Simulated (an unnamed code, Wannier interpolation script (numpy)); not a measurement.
## TiRh: Hall response under strain

How sensitive is the Hall response of TiRh to the lattice?

Program: the unnamed code. Level of theory: PBE, plane waves, spinors with spin–orbit coupling; Wannier interpolation. Results are calculated unless marked as measured.

### 1. The starting structure

It takes space group P4/mmm (No. 123, tetragonal). Conventional cell: a = 2.988 Å, b = 2.988 Å, c = 3.350 Å, α = 90.00°, β = 90.00°, γ = 90.00°. Ti has 8 Rh at 2.70 Å and 4 Ti at 2.99 Å nearest. Nearest to Rh lie 8 Ti at 2.70 Å and 4 Rh at 2.99 Å. Farther neighbours are not listed.

The cell is taken from the Crystallography Open Database. 

### 2. Self-consistent run, the unnamed code

A spin Hall current needs spin–orbit coupling here, so the states are spinors from the start. The run fixes the density and the energy scale for the windows of the Wannier step. A path through the zone is solved too, as a test for the model.

Input file input.yaml:

```yaml
crystal:
  lattice:
    - [2.988, 0.0, 0.0]
    - [0.0, 2.988, 0.0]
    - [0.0, 0.0, 3.35]
  atoms:
    - { symbol: Ti, position: [0.5, 0.5, 0.5] }
    - { symbol: Rh, position: [0.0, 0.0, 0.0] }
kpoints:
  mp_grid: { grid: [7, 7, 6] }
  band_path:
    path:
      - [0.0, 0.0, 0.0]
      - [0.0, 0.5, 0.0]
      - [0.5, 0.5, 0.0]
      - [0.0, 0.0, 0.0]
      - [0.0, 0.0, 0.5]
      - [0.0, 0.5, 0.5]
    npoints: 15
scf:
  occupations: { method: fermi_dirac, width: 0.05 }
  n_extra_bands: 25
  max_iter: 120
hamiltonian:
  xc: pbe
magnetization:
  noncollinear: true
  spin_orbit: true
output:
  write_bands: true
  eigenvalues: true
checkpoint:
  write: ck
```

Run with:

```
$ dft run input.yaml --threads 4 --pin off --max-ram 9216MiB --backend cpu --events-out ev --progress --plain --runs-dir out
```

Numbers of over 12 decimals in the logs are rounded to 6 here.

Output:

```text
scf.n_extra_bands = 25 over 29 filled bands (N_el = 29.0): the run solves 54 bands
Engine: dft, x86_64-unknown-linux-gnu
Pseudopotentials: kind: paw_fr
Pseudopotential: Ti, paw_fr, valence charge 12, recommended cutoff 420 eV (normal), Ti.paw#standard-fr
Pseudopotential: Rh, paw_fr, valence charge 17, recommended cutoff 420 eV (normal), Rh.paw#standard-fr
Functional definition: PBE
[...]
k-point 0: bands = [... 25 lower, 16.0923, 16.7341, 16.7341, 18.8160, 18.8160, 19.7034, 19.7034, 20.9966, ... 21 higher]
  k-point 1: bands = [... 25 lower, 16.1253, 16.8234, 16.8234, 18.4684, 18.4684, 19.6134, 19.6134, 20.5243, ... 21 higher]
  k-point 2: bands = [... 25 lower, 16.2185, 17.0236, 17.0236, 17.7028, 17.7028, 18.9835, 18.9835, 19.6285, ... 21 higher]
  k-point 39: bands = [... 25 lower, 16.6375, 16.7471, 16.7471, 17.4595, 17.4595, 18.3716, 18.3716, 20.6611, ... 21 higher]
[key lines of the parts left out:]
SCF converged after 11 iterations
Magnetization: |M| = 0.0000 μB,  M = (+0.0000, +0.0000, +0.0000) μB
Free energy (F): -8905.926018 eV
Fermi energy:    18.513915 eV
```

The job ended after 5.6 s (4 threads of Intel Xeon Platinum 8488C (Sapphire Rapids), shared host; peak memory 0.59 GiB).

This step gave:

| Property | Result |
| --- | --- |
| Fermi energy | 18.51 eV |

The run, held to time reversal, converged; its Fermi energy lies at 18.51 eV on this program's zero.

### 3. Wannier functions

Hall sums need up to millions of k-points, far too many to solve directly. Wannier functions carry the Hamiltonian from a coarse mesh to any point. States in the frozen window are kept exactly on the mesh, and the wide outer window gives the s and p orbitals states to project on.

Trial orbitals: Ti 4s, Ti 4p, Ti 3d, Rh 5s, Rh 5p and Rh 4d (36 spinor functions). The windows are counted from the Fermi energy of the run before: outer to 41.0 eV above it, frozen to 3.0 eV.

input.yaml, the sections that differ from step 2:

```yaml
kpoints:
  mp_grid: { grid: [7, 7, 6] }
checkpoint:
  read: ck
output:
  wannier:
    kmesh: [5, 5, 4]
    projections:
      - { species: Ti, l: s, shell: 4 }
      - { species: Ti, l: p, shell: 4 }
      - { species: Ti, l: d, shell: 3 }
      - { species: Rh, l: s, shell: 5 }
      - { species: Rh, l: p, shell: 5 }
      - { species: Rh, l: d, shell: 4 }
    seedname: w
    disentanglement: { window: [10.91, 59.5], frozen_window: [10.91, 21.51] }
# crystal, scf, hamiltonian, magnetization: as in step 2
```

Output:

```text
Ti: the file doesn't list 4p, so it is added from the neutral free atom; the dataset's partial waves leave at most 2.0e-3 of an orbital's norm unspanned inside its sphere
Rh: the file doesn't list 5p, so it is added from the neutral free atom; the dataset's partial waves leave at most 1.1e-4 of an orbital's norm unspanned inside its sphere
[...]
Crystal: 2 atoms, lattice volume = 29.909 Å³
[...]
k-point 0: bands = [... 25 lower, 16.0923, 16.7341, 16.7341, 18.8160, 18.8160, 19.7034, 19.7034, 20.9966, ... 21 higher]
  k-point 1: bands = [... 25 lower, 16.1252, 16.8234, 16.8234, 18.4684, 18.4684, 19.6134, 19.6134, 20.5243, ... 21 higher]
  k-point 2: bands = [... 25 lower, 16.2184, 17.0236, 17.0236, 17.7028, 17.7028, 18.9835, 18.9835, 19.6285, ... 21 higher]
  k-point 39: bands = [... 25 lower, 16.6375, 16.7470, 16.7470, 17.4595, 17.4595, 18.3715, 18.3715, 20.6611, ... 21 higher]
[key lines of the parts left out:]
SCF converged after 3 iterations
Magnetization: |M| = 0.0000 μB,  M = (+0.0000, +0.0000, +0.0000) μB
Free energy (F): -8905.926018 eV
Fermi energy:    18.513896 eV
```

Elapsed: 14 s, on 4 threads; peak memory 0.93 GiB; 44 s of CPU time.

The run warns that some states missed the solver's threshold; the test on the path below shows whether that reached the model.

The run wrote the overlaps, projections and energies for the next step.

### 4. Interpolation on dense meshes

The spin Berry curvature peaks sharply where spin–orbit coupling splits states near the Fermi energy, so the sum is repeated on finer meshes, and a temperature smooths the occupation step.

A script picks the subspace from the projections, lowers the spread by a short descent, and takes spin and orbital operators from the orthonormalised projections. Pairs of states closer than 0.02 eV are damped in the spin and orbital sums (the key broadening serves the optics alone). Meshes are rounded to multiples of the Wannier mesh, and the results are averaged over the point group, which imposes its zeros and equalities. The tops of the windows are set anew from the energies on the Wannier mesh. 

Input file berry.in:

```
seed = w
model = projections
fermi_energy = 18.51391
temperature = 300
threads = 4
electrons = 13
meshes = 20 20 16  40 40 32  60 60 48
reduce_mesh = true
outer_window = 10.91 59.18
frozen_window = 10.91 21.51
subspace_iterations = 15
spread_steps = 150
start = atomic
broadening = 0.2
bands_file = bands.tsv
path = 0 0 0  0 0.5 0  0.5 0.5 0  0 0 0  0 0 0.5  0 0.5 0.5
check_window = 1.5
```

Run with:

```
$ python berry.py berry.in
```

Output:

```text
Wannier interpolation of Berry-phase quantities

 bands 88, functions 36, k-points 100 (5 5 4), neighbours 6
 states in the outer window: 64 to 70; frozen: 20 to 24
 subspace: Omega_I = 28.0777 A^2 after 15 iterations; least singular value of the projections 4.58e-02; spread descent 48 steps; share on the trial orbitals 0.9873
 total spread 45.4983 A^2
   n      centre (A)                     spread (A^2)
   1    1.4940    1.4940    1.6750     1.4209
   2    1.4940    1.4940    1.6750     1.4209
   3    1.4940    1.4940    1.6750     2.0114
   4    1.4940    1.4940    1.6750     2.0114
   5    1.4940    1.4940    1.6750     2.0104
   6    1.4940    1.4940    1.6750     2.0104
[...]
sums are averaged over 32 operations of the point group (16 with time reversal)
 Fermi level of the model for 13 electrons at 300 K: 18.5088 eV (-5 meV from the typed one)

 bands on the path within 1.5 eV of the Fermi level: miss against the run's own, r.m.s. 22.7 meV, largest 184 meV (1050 levels)
 model ready after 13 s

 anomalous Hall conductivity at the Fermi level (S/cm)
   mesh            T = 0: yz          zx          xy    |  T: yz          zx          xy       seconds   points summed
   20   20   16          0.0         0.0         0.0  |         0.0         0.0         0.0       4.8      6400
   40   40   32          0.0         0.0         0.0  |         0.0         0.0         0.0       5.7      7500
   60   60   48          0.0         0.0         0.0  |         0.0         0.0         0.0      14.3     19600
 mesh 20 20 16: spin Hall z:xy x:yz y:zx     115.0      92.1     152.6; orbital    3904.5    3746.3    3732.2; Nernst   0.000   0.000   0.000
 mesh 40 40 32: spin Hall z:xy x:yz y:zx     186.7     115.8     162.9; orbital    3872.6    3773.5    3731.1; Nernst   0.000   0.000   0.000
 mesh 60 60 48: spin Hall z:xy x:yz y:zx     154.2     109.3     153.0; orbital    3771.9    3782.3    3739.7; Nernst   0.000   0.000   0.000
 largest part removed by the averaging on the shifted mesh 20 20 16 (noise of model and mesh): ahc 0, shc 128, ohc 722

 at the Fermi level, T = 300 K: states below 12.998, density of states 2.822 /eV a cell
[...]
plasma energies xx yy zz (eV):    5.336    5.336    6.445
[...]
spin Hall conductivity ((hbar/e) S/cm); rows current, columns field
   x         0.0        0.0        0.0
             0.0        0.0      109.3
             0.0     -153.0        0.0
   y         0.0        0.0     -109.3
             0.0        0.0        0.0
           153.0        0.0        0.0
   z         0.0      154.2        0.0
          -154.2        0.0        0.0
             0.0        0.0        0.0
 orbital (atom-centred) Hall conductivity ((hbar/e) S/cm); rows current, columns field
   x         0.0        0.0        0.0
             0.0        0.0     3782.3
             0.0    -3739.7        0.0
   y         0.0        0.0    -3782.3
             0.0        0.0        0.0
          3739.7        0.0        0.0
   z         0.0     3771.9        0.0
         -3771.9        0.0        0.0
             0.0        0.0        0.0
[...]
done after 38 s
```

Elapsed: 38 s, on 4 threads; peak memory 0.43 GiB; 2 min of CPU time.

The model follows the run's bands within 1.5 eV of the Fermi energy to 23 meV r.m.s. and 184 meV at worst, inside the 50 and 400 meV that were set as limits.

On the meshes from coarse to fine the spin Hall component z:xy at 300 K reads 115, 187 and 154 (hbar/e) S/cm. The last step changes it by about 21 %, so the sum is not converged.

T = 300 K, mesh [60, 60, 48]. Spin Hall conductivity against shift of the Fermi energy, zero at the neutral filling; values in (hbar/e) S/cm:

```csv
shift of the Fermi energy (eV),z:xy,x:yz,y:zx
-1.50,-9.2,118,124
-1.40,8.9,130,137
-1.30,15.3,165,173
-1.20,17.1,248,257
-1.10,26,320,330
-1.00,27.7,592,598
-0.90,21.9,188,190
-0.80,31,119,121
-0.65,95,173,169
-0.55,89.7,156,151
-0.45,79,142,139
-0.35,73.2,110,124
-0.25,53.5,91.7,115
-0.15,56.7,89.1,119
-0.05,105,94.8,131
0.00,154,109,153
0.05,220,73.5,127
0.15,170,-139,-85
0.25,77.3,-115,-70.4
0.35,244,-29,4.4
0.45,296,0,30.5
0.55,311,9.9,36.6
0.65,353,120,119
0.80,500,-110,-55.8
0.90,304,-72.7,-26.9
1.00,193,102,126
1.10,147,217,245
1.20,107,192,240
1.30,145,114,141
1.40,72.7,116,120
1.50,80.7,120,120
```

### 5. The state with spin–orbit coupling, the unnamed code

The cell is changed (volume strain -0.060, counted from the unstrained cell), and the chain is run anew.

The cell differs from the one that the last finished run ended in (a 2.988 → 2.927 Å, b 2.988 → 2.927 Å, c 3.350 → 3.282 Å).

input.yaml, the sections that differ from step 3:

```yaml
crystal:
  lattice:
    - [2.92700329, 0.0, 0.0]
    - [0.0, 2.92700329, 0.0]
    - [0.0, 0.0, 3.28161346]
  atoms:
    - { symbol: Ti, position: [0.5, 0.5, 0.5] }
    - { symbol: Rh, position: [0.0, 0.0, 0.0] }
kpoints:
  mp_grid: { grid: [7, 7, 6] }
  band_path:
    path:
      - [0.0, 0.0, 0.0]
      - [0.0, 0.5, 0.0]
      - [0.5, 0.5, 0.0]
      - [0.0, 0.0, 0.0]
      - [0.0, 0.0, 0.5]
      - [0.0, 0.5, 0.5]
    npoints: 15
output:
  write_bands: true
  eigenvalues: true
checkpoint:
  write: ck
# scf, hamiltonian, magnetization: as in step 3
```

Run with:

```
$ dft run input.yaml --threads 4 --pin off --max-ram 9216MiB --backend cpu --events-out ev --progress --plain --runs-dir out
```

Output:

```text
[...]
Crystal: 2 atoms, lattice volume = 28.115 Å³
Basis set: ecut = 420 eV, 543 PW (Γ)
Bands: 54, of which v1, the nominal top of the filled ones, is band 29 counted from 1 (28 counted from 0)
Symmetry: 16 space group operations + 16 with time reversal
[...]
k-points: 40 of 294
Projection manifold: j_resolved (fully-relativistic pseudo-atomic orbitals)
[...]
k-point 0: bands = [... 25 lower, 17.3221, 18.0275, 18.0275, 20.2547, 20.2547, 21.2313, 21.2313, 22.6490, ... 21 higher]
  k-point 1: bands = [... 25 lower, 17.3607, 18.1254, 18.1254, 19.8639, 19.8639, 21.1397, 21.1397, 22.1253, ... 21 higher]
  k-point 2: bands = [... 25 lower, 17.4694, 18.3450, 18.3450, 19.0110, 19.0110, 20.4962, 20.4962, 21.1347, ... 21 higher]
  k-point 39: bands = [... 25 lower, 17.9104, 18.0382, 18.0382, 18.8253, 18.8253, 19.8216, 19.8216, 22.2649, ... 21 higher]
[key lines of the parts left out:]
SCF converged after 10 iterations
Magnetization: |M| = 0.0000 μB,  M = (+0.0000, +0.0000, +0.0000) μB
Free energy (F): -8905.849863 eV
Fermi energy:    19.943022 eV
```

Elapsed: 4.3 s, on 4 threads; peak memory 0.58 GiB.

Read from the output:

- Fermi energy: 19.94 eV

The run, held to time reversal, converged; its Fermi energy lies at 19.94 eV on this program's zero.

### 6. The Wannier set

The Wannier step is made anew for this run.

Trial orbitals: Ti 4s, Ti 4p, Ti 3d, Rh 5s, Rh 5p and Rh 4d (36 spinor functions). The windows are counted from the Fermi energy of the run before: outer to 42.7 eV above it, frozen to 3.0 eV.

input.yaml, the sections that differ from step 5:

```yaml
kpoints:
  mp_grid: { grid: [7, 7, 6] }
checkpoint:
  read: ck
output:
  wannier:
    kmesh: [5, 5, 4]
    projections:
      - { species: Ti, l: s, shell: 4 }
      - { species: Ti, l: p, shell: 4 }
      - { species: Ti, l: d, shell: 3 }
      - { species: Rh, l: s, shell: 5 }
      - { species: Rh, l: p, shell: 5 }
      - { species: Rh, l: d, shell: 4 }
    seedname: w
    disentanglement: { window: [12.05, 62.66], frozen_window: [12.05, 22.94] }
# crystal, scf, hamiltonian, magnetization: as in step 5
```

Output:

```text
[...]
Crystal: 2 atoms, lattice volume = 28.115 Å³
Basis set: ecut = 420 eV, 543 PW (Γ)
Bands: 54, of which v1, the nominal top of the filled ones, is band 29 counted from 1 (28 counted from 0)
Symmetry: 16 space group operations + 16 with time reversal
[...]
k-points: 40 of 294
Projection manifold: j_resolved (fully-relativistic pseudo-atomic orbitals)
[...]
k-point 0: bands = [... 25 lower, 17.3222, 18.0275, 18.0275, 20.2547, 20.2547, 21.2313, 21.2313, 22.6490, ... 21 higher]
  k-point 1: bands = [... 25 lower, 17.3607, 18.1254, 18.1254, 19.8639, 19.8639, 21.1397, 21.1397, 22.1253, ... 21 higher]
  k-point 2: bands = [... 25 lower, 17.4694, 18.3451, 18.3451, 19.0110, 19.0110, 20.4962, 20.4962, 21.1347, ... 21 higher]
  k-point 39: bands = [... 25 lower, 17.9104, 18.0382, 18.0382, 18.8254, 18.8254, 19.8217, 19.8217, 22.2649, ... 21 higher]
[key lines of the parts left out:]
SCF converged after 3 iterations
Magnetization: |M| = 0.0000 μB,  M = (+0.0000, +0.0000, +0.0000) μB
Free energy (F): -8905.849863 eV
Fermi energy:    19.943026 eV
```

Elapsed: 14 s, on 4 threads; peak memory 0.89 GiB; 44 s of CPU time.

The run warns that some states missed the solver's threshold; the test on the path below shows whether that reached the model.

The run wrote the overlaps, projections and energies for the next step.

### 7. Sums over the zone

The script again builds its own model from the overlaps and sums it.

Input file berry.in:

```
seed = w
model = projections
fermi_energy = 19.94302
temperature = 300
threads = 4
electrons = 13
meshes = 20 20 16  40 40 32  65 65 52
reduce_mesh = true
outer_window = 12.05 62.38
frozen_window = 12.05 22.94
subspace_iterations = 15
spread_steps = 150
start = atomic
l_leaves_out = 2 5  # p shells of the metals
broadening = 0.1
bands_file = bands.tsv
path = 0 0 0  0 0.5 0  0.5 0.5 0  0 0 0  0 0 0.5  0 0.5 0.5
check_window = 1.5
```

Run with:

```
$ python berry.py berry.in
```

Output:

```text
Wannier interpolation of Berry-phase quantities

 bands 88, functions 36, k-points 100 (5 5 4), neighbours 6
 states in the outer window: 64 to 70; frozen: 20 to 24
 subspace: Omega_I = 27.6389 A^2 after 15 iterations; least singular value of the projections 4.04e-02; spread descent 150 steps; share on the trial orbitals 0.9867
 total spread 33.8189 A^2
   n      centre (A)                     spread (A^2)
   1    1.4505    2.1847    1.6408     1.0936
   2    0.7416    1.4588    1.6403     1.0934
   3    1.4600    1.4636    2.3889     1.0667
   4    1.4635    1.4645    0.8969     1.0700
   5    2.1880    1.4662    1.6402     1.0921
   6    2.1855    1.4657    1.6402     1.0916
[...]
sums are averaged over 32 operations of the point group (16 with time reversal)
 Fermi level of the model for 13 electrons at 300 K: 19.9327 eV (-10 meV from the typed one)

 bands on the path within 1.5 eV of the Fermi level: miss against the run's own, r.m.s. 21.1 meV, largest 130 meV (966 levels)
 model ready after 26 s

 anomalous Hall conductivity at the Fermi level (S/cm)
   mesh            T = 0: yz          zx          xy    |  T: yz          zx          xy       seconds   points summed
   20   20   16          0.0         0.0         0.0  |         0.0         0.0         0.0       5.2      6400
   40   40   32          0.0         0.0         0.0  |         0.0         0.0         0.0       5.8      7500
   65   65   52          0.0         0.0         0.0  |         0.0         0.0         0.0      15.3     19600
 mesh 20 20 16: spin Hall z:xy x:yz y:zx     118.8     150.3     221.1; orbital    3363.3    2845.3    2520.8; Nernst   0.000   0.000   0.000
 mesh 40 40 32: spin Hall z:xy x:yz y:zx     203.3     142.1     196.2; orbital    3323.5    2817.9    2559.4; Nernst   0.000   0.000   0.000
 mesh 65 65 52: spin Hall z:xy x:yz y:zx     144.7      78.5     127.1; orbital    3194.0    2838.4    2620.2; Nernst   0.000   0.000   0.000
 largest part removed by the averaging on the shifted mesh 20 20 16 (noise of model and mesh): ahc 11, shc 177, ohc 410

 at the Fermi level, T = 300 K: states below 12.999, density of states 2.556 /eV a cell
[...]
plasma energies xx yy zz (eV):    5.737    5.737    6.751
[...]
spin Hall conductivity ((hbar/e) S/cm); rows current, columns field
   x         0.0        0.0        0.0
             0.0        0.0       78.5
             0.0     -127.1        0.0
   y         0.0        0.0      -78.5
             0.0        0.0        0.0
           127.1        0.0        0.0
   z         0.0      144.7        0.0
          -144.7        0.0        0.0
             0.0        0.0        0.0
 orbital (atom-centred) Hall conductivity ((hbar/e) S/cm); rows current, columns field
   x         0.0        0.0        0.0
             0.0        0.0     2838.4
             0.0    -2620.2        0.0
   y         0.0        0.0    -2838.4
             0.0        0.0        0.0
          2620.2        0.0        0.0
   z         0.0     3194.0        0.0
         -3194.0        0.0        0.0
             0.0        0.0        0.0
[...]
done after 52 s
```

The job ended after 52 s (4 threads; peak memory 0.43 GiB).

The model follows the run's bands within 1.5 eV of the Fermi energy to 21 meV r.m.s. and 130 meV at worst, inside the 50 and 400 meV that were set as limits.

On the meshes from coarse to fine the spin Hall component z:xy at 300 K reads 119, 203 and 145 (hbar/e) S/cm. The last step changes it by about 40 %, so the sum is not converged.

(Continued in part 2 of 2.)

[Logs and program files are shortened in this print: banners, set-up blocks, solver, clock and traceback lines can be left out without a mark of their own.]

[Logs are printed without paths, hosts, clocks, repeated set-up lines and the standing remarks that a program may print on its own settings, such as how far it seeks lower states.]

[Hosts, paths, dates, database ids (printed as entryN), source tags and the programs' standing remarks are cut or masked in the printed files.]

[Where a cell is said to come from a database of computed structures, the database is the Materials Project.]

[Lattice constants of own cells that a recipe calls measured were typed without a cited source.]
